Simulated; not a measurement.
Consider Mn3AgN, space group Pm-3m.

It takes space group Pm-3m (No. 221, cubic). The conventional cell has a = 4.020 Å, b = 4.020 Å, c = 4.020 Å, α = 90.00°, β = 90.00°, γ = 90.00°. Mn has 2 N at 2.01 Å nearest. Nearest to Ag lie 12 Mn at 2.84 Å. N has 6 Mn at 2.01 Å nearest. Farther neighbours and most contacts between anions are not listed.

```yaml
crystal:
  lattice:
    - [4.01950, 0.00000, 0.00000]
    - [0.00000, 4.01950, 0.00000]
    - [0.00000, 0.00000, 4.01950]
  atoms:
    - { symbol: Mn, position: [0.00000, 0.50000, 0.50000] }
    - { symbol: Mn, position: [0.50000, 0.00000, 0.50000] }
    - { symbol: Mn, position: [0.50000, 0.50000, 0.00000] }
    - { symbol: Ag, position: [0.00000, 0.00000, 0.00000] }
    - { symbol: N, position: [0.50000, 0.50000, 0.50000] }
```

Computed with an electronic-structure code: PBEsol; plane-wave spin-polarised DFT, collinear, default PAW files, self-consistent single point. Settings: cutoff 420 eV, 10×10×10 k-mesh, Fermi-Dirac occupations, smearing width 0.15 eV, initial order ferro +++, supercell matrix ([1, 0, 0], [0, 1, 0], [0, 0, 1]), start orbitals atoms, PAW set soft 2, starting moments 3.5 3.5 3.5 0 0 μB. The run is spin-polarised. Functional: PBEsol. The cell is a database entry; whether it is the phase that this substance takes at low temperature was not checked, so the results belong to this structure alone.

In doubt: warnings of the run leave room for a lower electronic state, so energies may not be the lowest and differences between runs may mislead.

Q: What does the calculation give for the site moment?

The site moments add up to 8.45 μB, near the cell's 9.63 μB; the rest lies between the atoms. Symmetry leaves 3 kinds of site among the 5 atoms, and equivalent atoms carry values of equal size. Of the site moment by atom, the largest in size is 2.82 μB, on Mn1.

Site moment by atom:

| atom | site moment (μB) |
| --- | --- |
| Mn1 | 2.82 |
| Mn2 | 2.82 |
| Mn3 | 2.82 |
| Ag4 | 0.06 |
| N5 | -0.09 |

Measured cost: 6.8 s on 4 threads of Arm Neoverse V2, shared host (SCF, PBEsol, spin-polarised, Mn3AgN, 5 atoms, k-mesh 10×10×10, cutoff 420 eV).

[Logs and program files are shortened in this print: banners, set-up blocks, solver, clock and traceback lines can be left out without a mark of their own.]

[Logs are printed without paths, hosts, clocks, repeated set-up lines and the standing remarks that a program may print on its own settings, such as how far it seeks lower states.]

[Hosts, paths, dates, database ids (printed as entryN), source tags and the programs' standing remarks are cut or masked in the printed files.]

[Where a cell is said to come from a database of computed structures, the database is the Materials Project.]
